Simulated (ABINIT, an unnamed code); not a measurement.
# BP (F-43m): response to strain, field and displacements, part 2 of 3

How stiff is BP (F-43m), and how do its ions respond?

ABINIT 10.8.3; DFT PBE, scalar-relativistic, plane waves, SPMS norm-conserving pseudopotentials.

So far. Step 3 (Relaxation): The volume changes by +0.6 % in this run and stands +0.6 % from the first cell. The relaxed cell has a = 4.547 Å (conventional setting).

## 6. Linear response at Γ

The derivative of the wavefunctions by k comes first, since the response to a field is built on it; then the field and the displacements that symmetry doesn't supply are solved at q = 0. Strain perturbations add the elastic and piezoelectric tensors.

It reads the wavefunctions written in step 4.

dfpt_gamma.abi

```
ndtset 2

# common to the responses
getwfk_filepath "gso_WFK"
kptopt 2
nqpt 1
qpt 0.0 0.0 0.0
asr 0
chneut 0

# d/dk
rfelfd1 2
rfdir1 1 1 1
iscf1 -3
tolwfr1 1.0d-20

# displacements, field, strain
rfphon2 1
rfatpol2 1 2
rfdir2 1 1 1
rfelfd2 3
getddk2 1
rfstrs2 3
tolvrs2 1.0d-10
prtwf2 0

# basis, mesh and filling
ecut 38.0
ecutsm 3.0
ngkpt 8 8 8
nshiftk 1
shiftk 0.0 0.0 0.0
istwfk *1
occopt 1
nband 4
nstep 100
diemac 9.0
prtebands 0
prtgsr 0
useylm 1

# cell and atoms
acell 3*1.0 Angstrom
rprim 
    0.0 2.273363749 2.273363749
    2.273363749 0.0 2.273363749
    2.273363749 2.273363749 0.0
ntypat 2
znucl 5 15
natom 2
typat 1 2
xred 
    0.0 0.0 0.0
    0.25 0.25 0.25
pp_dirpath "./pseudo"
pseudos "B.psp8, P.psp8"
```

The run is started by

```console
OMP_NUM_THREADS=1 mpirun -n 2 abinit dfpt_gamma.abi > dfpt_gamma.log
```

Numbers of over 12 decimals in the logs are rounded to 6 here.

dfpt_gamma.abo, the main output file:

```text
[banners, grids, parts of the stress and lines that vanish by symmetry left out]
- input  file    -> dfpt_gamma.abi
- output file    -> dfpt_gamma.abo
- root for input  files -> dfpt_gammai
[...]
DATASET    1 : space group F-4 3 m (#216); Bravais cF (face-center cubic)
[...]
nfft =       46656          nkpt =         260
[...]
DATASET    2 : space group F-4 3 m (#216); Bravais cF (face-center cubic)
[...]
nfft =       46656          nkpt =         260
[...]
== DATASET  1 ==================================================================
[...]
cutoff_energies: {ecut:  38.0, pawecutdg:  -1.0, }
[...]
Exchange-correlation functional for the present dataset will be:
  GGA: Perdew-Burke-Ernzerhof functional - ixc=11
[...]
- 15.00000   5.00000    211017                znucl, zion, pspdat
[...]
Perturbation : derivative vs k along direction   1
[...]
-ETOT  1  -12.327352642476     -1.233E+01 1.724E+00 0.000E+00
 ETOT  2  -12.452491581569     -1.251E-01 7.062E-02 0.000E+00
 ETOT  3  -12.454983019432     -2.491E-03 5.479E-03 0.000E+00
 ETOT  4  -12.455055447988     -7.243E-05 1.700E-04 0.000E+00
 ETOT  5  -12.455058088350     -2.640E-06 1.957E-05 0.000E+00
[...]
At SCF step   19   max residual=  9.98E-21 < tolwfr=  1.00E-20 =>converged.
[...]
Perturbation : derivative vs k along direction   2
[...]
-ETOT  1  -12.328183517726     -1.233E+01 1.847E+00 0.000E+00
[...]
At SCF step   19   max residual=  9.98E-21 < tolwfr=  1.00E-20 =>converged.
[...]
Perturbation : derivative vs k along direction   3
[...]
-ETOT  1  -12.327365994647     -1.233E+01 1.733E+00 0.000E+00
[...]
At SCF step   19   max residual=  9.98E-21 < tolwfr=  1.00E-20 =>converged.
[...]
1        1       2.4778435163    0.0000000000
     1        2       1.2389217582    0.0000000000
     1        3       1.2389217582    0.0000000000
     2        1       1.2389217582    0.0000000000
     2        2       2.4778435163    0.0000000000
     2        3       1.2389217582    0.0000000000
     3        1       1.2389217582    0.0000000000
     3        2       1.2389217582    0.0000000000
     3        3       2.4778435163    0.0000000000
[...]
== DATASET  2 ==================================================================
[...]
cutoff_energies: {ecut:  38.0, pawecutdg:  -1.0, }
[...]
Exchange-correlation functional for the present dataset will be:
  GGA: Perdew-Burke-Ernzerhof functional - ixc=11
[...]
Perturbation : displacement of atom   1   along direction   1
[...]
-ETOT  1   7.928805     -2.409E+02 8.389E-01 2.154E+03
[...]
At SCF step   10       vres2   =  3.97E-12 < tolvrs=  1.00E-10 =>converged.
[...]
Perturbation : displacement of atom   2   along direction   1
[...]
-ETOT  1   7.362532     -1.164E+02 1.106E+00 1.961E+02
[...]
At SCF step    9       vres2   =  2.79E-11 < tolvrs=  1.00E-10 =>converged.
[...]
Perturbation : homogeneous electric field along direction   1
[...]
-ETOT  1  -165.25386360791     -1.653E+02 5.391E+01 1.321E+04
[...]
At SCF step   11       vres2   =  1.52E-11 < tolvrs=  1.00E-10 =>converged.
[...]
-ETOT  1   2.190594     -5.395E+00 1.705E-01 1.483E+03
[...]
At SCF step   10       vres2   =  5.04E-12 < tolvrs=  1.00E-10 =>converged.
[...]
-ETOT  1   2.190765     -5.395E+00 1.705E-01 1.484E+03
[...]
-ETOT  1   2.191049     -5.394E+00 1.705E-01 1.484E+03
[...]
-ETOT  1   1.639337     -4.472E+00 1.306E-01 2.586E+03
[...]
-ETOT  1   1.639611     -4.471E+00 1.306E-01 2.587E+03
[...]
At SCF step    9       vres2   =  4.63E-11 < tolvrs=  1.00E-10 =>converged.
[...]
-ETOT  1   1.639826     -4.471E+00 1.306E-01 2.587E+03
[...]
ETOT  8   1.095736     -4.415E-11 5.536E-11 3.074E-09
 ETOT  9   1.095736     -2.393E-12 2.987E-12 8.279E-11
 At SCF step    9       vres2   =  8.28E-11 < tolvrs=  1.00E-10 =>converged.
[...]
Dielectric tensor, in cartesian coordinates,
[...]
1    4   1    4         9.4362304225        -0.0000000000
   1    4   2    4         0.0000000000        -0.0000000000
   1    4   3    4         0.0000000000        -0.0000000000
   2    4   1    4         0.0000000000        -0.0000000000
   2    4   2    4         9.4362304225        -0.0000000000
   2    4   3    4         0.0000000000        -0.0000000000
   3    4   1    4         0.0000000000        -0.0000000000
   3    4   2    4         0.0000000000        -0.0000000000
   3    4   3    4         9.4362304225        -0.0000000000
  Effective charges, in cartesian coordinates,
[...]
1    1   1    4        -0.5300732588         0.0000000000
   2    1   1    4         0.0000000000         0.0000000000
   3    1   1    4        -0.0000000000         0.0000000000
   1    2   1    4         0.4603012056         0.0000000000
   2    2   1    4        -0.0000000000         0.0000000000
[...]
Effective charges, in cartesian coordinates,
[...]
Rigid-atom elastic tensor , in cartesian coordinates,
[...]
Rigid-atom proper piezoelectric tensor, in cartesian coordinates,
[...]
2    4   2    6         0.0001849697         0.0000000000
   2    4   3    6        -0.0000000000         0.0000000000
   3    4   1    5         0.0000000000         0.0000000000
   3    4   2    5        -0.0000000000         0.0000000000
   3    4   3    5        -0.0000000000         0.0000000000
   3    4   1    6         0.0000000000         0.0000000000
   3    4   2    6        -0.0000000000         0.0000000000
   3    4   3    6         0.0001849690         0.0000000000
  Phonon wavevector (reduced coordinates) :  0.00000  0.00000  0.00000
 Phonon energies in Hartree :
[...]
Phonon frequencies in cm-1    :
- -4.838485E-01 -4.838484E-01 -4.838482E-01  8.000387E+02  8.000387E+02
-  8.000387E+02
  Phonon at Gamma, with non-analyticity in the
[...]
Phonon energies in Hartree :
[...]
Phonon frequencies in cm-1    :
- -4.838485E-01 -4.838484E-01  5.032891E+00  8.000387E+02  8.000387E+02
-  8.045632E+02
  Phonon at Gamma, with non-analyticity in the
[...]
Phonon energies in Hartree :
[...]
Phonon frequencies in cm-1    :
- -4.838485E-01 -4.838482E-01  5.032891E+00  8.000387E+02  8.000387E+02
-  8.045632E+02
  Phonon at Gamma, with non-analyticity in the
[...]
Phonon energies in Hartree :
[...]
Phonon frequencies in cm-1    :
- -4.838484E-01 -4.838482E-01  5.032891E+00  8.000387E+02  8.000387E+02
-  8.045632E+02
[...]
fcart2     0.0000000000E+00  0.0000000000E+00  0.0000000000E+00
           strten2     0.0000000000E+00  0.0000000000E+00  0.0000000000E+00
================================================================================
```

Numbers from this step:

```yaml
miss_of_the_charge_sum_rule: 0.06977 e
largest_acoustic_frequency_at_the_zone_centre_before_the_sum_rule: -0.48 cm⁻¹
highest_optical_zone_centre_mode_no_lo_to_term: 800.0 cm⁻¹
lowest_optical_zone_centre_mode: 800.0 cm⁻¹
mean_high_frequency_dielectric_constant: 9.436
largest_born_charge_in_size_third_of_the_trace: 0.5301 e
```

Born charge (rows field, columns displacement), before the sum rule (e), principal values of the symmetric part by kind of site:

```csv
atom,atoms with these values,low,middle,high,mean
B1,1,-0.5301,-0.5301,-0.5301,-0.5301
P2,1,0.4603,0.4603,0.4603,0.4603
```

In full for B1:

```
-0.5301  0.0000  0.0000
 0.0000 -0.5301  0.0000
 0.0000  0.0000 -0.5301
```

High-frequency dielectric tensor:

```
9.44 0.00 0.00
0.00 9.44 0.00
0.00 0.00 9.44
```

The acoustic modes at Γ come out as far as 0.5 cm⁻¹ from zero, where they should vanish, a small numerical error; the Born charges miss their sum rule by 0.070 e, too much: mesh or cutoff is short for the field response.

## 7. Modes with the sum rule

anaddb reads the merged derivatives, imposes the acoustic sum rule and charge neutrality, and adds the LO-TO term along chosen directions. Relaxed-ion constants follow from the clamped ones, the internal strain and the force constants.

anaddb.abi

```
ddb_filepath "gamma_DDB"
output_file "anaddb.abo"
outdata_prefix "anaddb"
asr 1
chneut 1
enunit 2
eivec 1
nph1l 1
qph1l 0.0 0.0 0.0 1.0
dieflag 3
nph2l 3
qph2l 
    1.0 0.0 0.0 0.0
    0.0 0.0 1.0 0.0
    1.0 1.0 1.0 0.0
elaflag 3
instrflag 1
piezoflag 3
```

mrgddb.in

```
gamma_DDB
merged
2
dfpt_gammao_DS2_DDB
gso_DDB
```

The run is started by

```console
mrgddb < mrgddb.in > mrgddb.log
OMP_NUM_THREADS=1 anaddb anaddb.abi > anaddb.log
```

anaddb.abo, the main output file:

```text
[banners, grids, parts of the stress and lines that vanish by symmetry left out]
-outvars_anaddb: echo values of input variables ----------------------

 Flags :
[...]
Dielectric Tensor and Effective Charges
[...]
Effective charge tensors after
[...]
Phonon wavevector (reduced coordinates) :  0.00000  0.00000  0.00000
 Phonon energies in Hartree :
[...]
Phonon energies in meV     :
-  0.000000E+00  0.000000E+00  0.000000E+00  9.919216E+01  9.919216E+01
-  9.919216E+01
 Phonon frequencies in cm-1    :
-  0.000000E+00  0.000000E+00  0.000000E+00  8.000387E+02  8.000387E+02
-  8.000387E+02
 Phonon frequencies in Thz     :
-  0.000000E+00  0.000000E+00  0.000000E+00  2.398456E+01  2.398456E+01
-  2.398456E+01
 Phonon energies in Kelvin  :
-  0.000000E+00  0.000000E+00  0.000000E+00  1.151077E+03  1.151077E+03
-  1.151077E+03
[...]
-  1  0.00000000E+00  0.00000000E+00 -3.62335576E-03
-     0.00000000E+00  0.00000000E+00  0.00000000E+00
-  2  0.00000000E+00  0.00000000E+00 -3.62335581E-03
-     0.00000000E+00  0.00000000E+00  0.00000000E+00
[...]
-  1  2.01139440E-07  3.62335576E-03  0.00000000E+00
-     0.00000000E+00  0.00000000E+00  0.00000000E+00
-  2  2.01139443E-07  3.62335581E-03  0.00000000E+00
-     0.00000000E+00  0.00000000E+00  0.00000000E+00
[...]
-  1  3.62335576E-03 -2.01139440E-07  0.00000000E+00
-     0.00000000E+00  0.00000000E+00  0.00000000E+00
-  2  3.62335581E-03 -2.01139443E-07  0.00000000E+00
-     0.00000000E+00  0.00000000E+00  0.00000000E+00
[...]
-  1  2.83159552E-07 -2.06628695E-07 -6.13302914E-03
-     0.00000000E+00  0.00000000E+00  0.00000000E+00
-  2  0.00000000E+00  0.00000000E+00  2.14065625E-03
-     0.00000000E+00  0.00000000E+00  0.00000000E+00
[...]
-  1  7.15975046E-07 -6.13302911E-03  2.06661750E-07
-     0.00000000E+00  0.00000000E+00  0.00000000E+00
-  2 -2.49902034E-07  2.14065623E-03  0.00000000E+00
-     0.00000000E+00  0.00000000E+00  0.00000000E+00
[...]
-  1  6.13302910E-03  7.15984587E-07  2.83135428E-07
-     0.00000000E+00  0.00000000E+00  0.00000000E+00
-  2 -2.14065623E-03 -2.49905364E-07  0.00000000E+00
-     0.00000000E+00  0.00000000E+00  0.00000000E+00
[...]
-     1         -0.000000     0.000000    -0.000000     0.000000
-     2          0.000000     0.000000     0.000000     0.000000
-     3          0.000000    -0.000000     0.000000     0.000000
-     4         -0.000029     0.000021     0.630711     0.630711
-     5         -0.000074     0.630711    -0.000021     0.630711
-     6         -0.630711    -0.000074    -0.000029     0.630711
[...]
-   1     Real    0.0000E+00  0.0000E+00  0.0000E+00  0.0000E+00  0.0000E+00  0.0000E+00  0.0000E+00
[...]
-   2     Real    0.0000E+00  0.0000E+00  0.0000E+00  0.0000E+00  0.0000E+00  0.0000E+00  0.0000E+00
[...]
-   3     Real    0.0000E+00  0.0000E+00  0.0000E+00  0.0000E+00  0.0000E+00  0.0000E+00  0.0000E+00
[...]
-   4     Real    3.5781E-14  1.9053E-14  1.6786E-05 -2.6110E-14 -7.7498E-10  5.6553E-10  1.6786E-05
[...]
-   5     Real    2.2876E-13  1.6786E-05  1.9059E-14 -1.9596E-09  6.6031E-14 -5.6562E-10  1.6786E-05
[...]
-   6     Real    1.6786E-05  2.2877E-13  3.5775E-14  1.9596E-09  7.7492E-10  9.0466E-14  1.6786E-05
[...]
Phonon at Gamma, with non-analyticity in the
[...]
Phonon energies in Hartree :
[...]
Phonon energies in meV     :
-  0.000000E+00  0.000000E+00  0.000000E+00  9.919216E+01  9.919216E+01
-  9.971692E+01
 Phonon frequencies in cm-1    :
-  0.000000E+00  0.000000E+00  0.000000E+00  8.000387E+02  8.000387E+02
-  8.042712E+02
 Phonon frequencies in Thz     :
-  0.000000E+00  0.000000E+00  0.000000E+00  2.398456E+01  2.398456E+01
-  2.411144E+01
 Phonon energies in Kelvin  :
-  0.000000E+00  0.000000E+00  0.000000E+00  1.151077E+03  1.151077E+03
-  1.157167E+03
[...]
-  1  0.00000000E+00  0.00000000E+00 -3.62335576E-03
-     0.00000000E+00  0.00000000E+00  0.00000000E+00
-  2  0.00000000E+00  0.00000000E+00 -3.62335581E-03
-     0.00000000E+00  0.00000000E+00  0.00000000E+00
[...]
Phonon at Gamma, with non-analyticity in the
[...]
Phonon energies in Hartree :
[...]
Phonon energies in meV     :
-  0.000000E+00  0.000000E+00  0.000000E+00  9.919216E+01  9.919216E+01
-  9.971692E+01
 Phonon frequencies in cm-1    :
-  0.000000E+00  0.000000E+00  0.000000E+00  8.000387E+02  8.000387E+02
-  8.042712E+02
 Phonon frequencies in Thz     :
-  0.000000E+00  0.000000E+00  0.000000E+00  2.398456E+01  2.398456E+01
-  2.411144E+01
 Phonon energies in Kelvin  :
-  0.000000E+00  0.000000E+00  0.000000E+00  1.151077E+03  1.151077E+03
-  1.157167E+03
[...]
Phonon at Gamma, with non-analyticity in the
[...]
Phonon energies in Hartree :
[...]
Phonon energies in meV     :
-  0.000000E+00  0.000000E+00  0.000000E+00  9.919216E+01  9.919216E+01
-  9.971692E+01
 Phonon frequencies in cm-1    :
-  0.000000E+00  0.000000E+00  0.000000E+00  8.000387E+02  8.000387E+02
-  8.042712E+02
 Phonon frequencies in Thz     :
-  0.000000E+00  0.000000E+00  0.000000E+00  2.398456E+01  2.398456E+01
-  2.411144E+01
 Phonon energies in Kelvin  :
-  0.000000E+00  0.000000E+00  0.000000E+00  1.151077E+03  1.151077E+03
-  1.157167E+03
[...]
-  1  4.18024361E-07  3.62335539E-03  1.60428499E-06
-     0.00000000E+00  0.00000000E+00  0.00000000E+00
-  2  4.18024182E-07  3.62335544E-03  1.60428483E-06
-     0.00000000E+00  0.00000000E+00  0.00000000E+00
[...]
-  1  3.62335574E-03 -4.18025737E-07  0.00000000E+00
-     0.00000000E+00  0.00000000E+00  0.00000000E+00
-  2  3.62335579E-03 -4.18025929E-07  0.00000000E+00
-     0.00000000E+00  0.00000000E+00  0.00000000E+00
[...]
-  1  1.14493003E-03  3.64936808E-03 -4.79429811E-03
-     0.00000000E+00  0.00000000E+00  0.00000000E+00
-  2 -3.99623345E-04 -1.27376577E-03  1.67338911E-03
-     0.00000000E+00  0.00000000E+00  0.00000000E+00
[...]
-  1  4.87495295E-03 -3.42901497E-03 -1.44593798E-03
-     0.00000000E+00  0.00000000E+00  0.00000000E+00
-  2 -1.70154067E-03  1.19685430E-03  5.04686364E-04
-     0.00000000E+00  0.00000000E+00  0.00000000E+00
[...]
Direction                     Dielectric constant
[...]
Elastic Tensor (clamped ion) (unit:10^2GP):
[...]
Elastic Tensor (relaxed ion) (unit:10^2GP):
[...]
Calculation of the tensor related to piezoelectric effetc
[...]
Proper piezoelectric constants (clamped ion) (unit:c/m^2)
[...]
Proper piezoelectric constants (relaxed ion) (unit:c/m^2)
[...]
-0.00000000     -0.11535576      0.00000000
     -0.00000000      0.00000000     -0.11535579
-
```

Numbers from this step:

- mean static dielectric constant: 9.536
- highest mode moved by the LO-TO term: 804.3 cm⁻¹

No LO-TO term; unit eigenvectors of the mass-weighted matrix, from anaddb's displacements. Modes at Γ, with each element's share of the kinetic energy:

```csv
mode,frequency (cm⁻¹),symmetry,B %,P %
1,0.0,acoustic,26,74
2,0.0,acoustic,26,74
3,0.0,acoustic,26,74
4,800.0,T2,74,26
5,800.0,T2,74,26
6,800.0,T2,74,26
```

Displacements in mode 5 (800.0 cm⁻¹), the largest set to 1:
```
B1   0.00 -1.00  0.00
P2   0.00  0.35  0.00
```

Trace of the oscillator strength, degenerate modes summed. Lines of the infrared spectrum (strongest = 100):

```csv
position (cm⁻¹),lines merged,"IR intensity, relative"
800,3,100
```

Static dielectric tensor (ions relaxed, fixed cell):

```
9.54 0.00 0.00
0.00 9.54 0.00
0.00 0.00 9.54
```

C, clamped ions (GPa):

```
338.9  72.4  72.4   0.0   0.0   0.0
 72.4 338.9  72.4   0.0   0.0   0.0
 72.4  72.4 338.9   0.0   0.0   0.0
  0.0   0.0   0.0 203.3   0.0   0.0
  0.0   0.0   0.0   0.0 203.3   0.0
  0.0   0.0   0.0   0.0   0.0 203.3
```

C, relaxed ions (GPa):

```
338.9  72.4  72.4   0.0   0.0   0.0
 72.4 338.9  72.4   0.0   0.0   0.0
 72.4  72.4 338.9   0.0   0.0   0.0
  0.0   0.0   0.0 185.4   0.0   0.0
  0.0   0.0   0.0   0.0 185.4   0.0
  0.0   0.0   0.0   0.0   0.0 185.4
```

Piezoelectric e, clamped ions (C/m²), not converged in the k mesh. Tensor:

```csv
field along,xx,yy,zz,yz,xz,xy
x,0,0,0,0.0106,0,0
y,0,0,0,0,0.0106,0
z,0,0,0,0,0,0.0106
```

Piezoelectric e, relaxed ions (C/m²), not converged in the k mesh. Tensor:

```csv
field along,xx,yy,zz,yz,xz,xy
x,0,0,0,-0.1154,0,0
y,0,0,0,0,-0.1154,0
z,0,0,0,0,0,-0.1154
```

Before neutrality was imposed the Born charges missed it by 0.070 e, so ε₀, the LO modes and the intensities above are not converged in mesh or cutoff.

(Part 2 of 3 ends here.)

[Host names and launcher messages were left out of these logs when they were recorded.]

[Logs are printed without paths, hosts, clocks, repeated set-up lines and the standing remarks that a program may print on its own settings, such as how far it seeks lower states.]

[Hosts, paths, dates, database ids (printed as entryN), source tags and the programs' standing remarks are cut or masked in the printed files.]
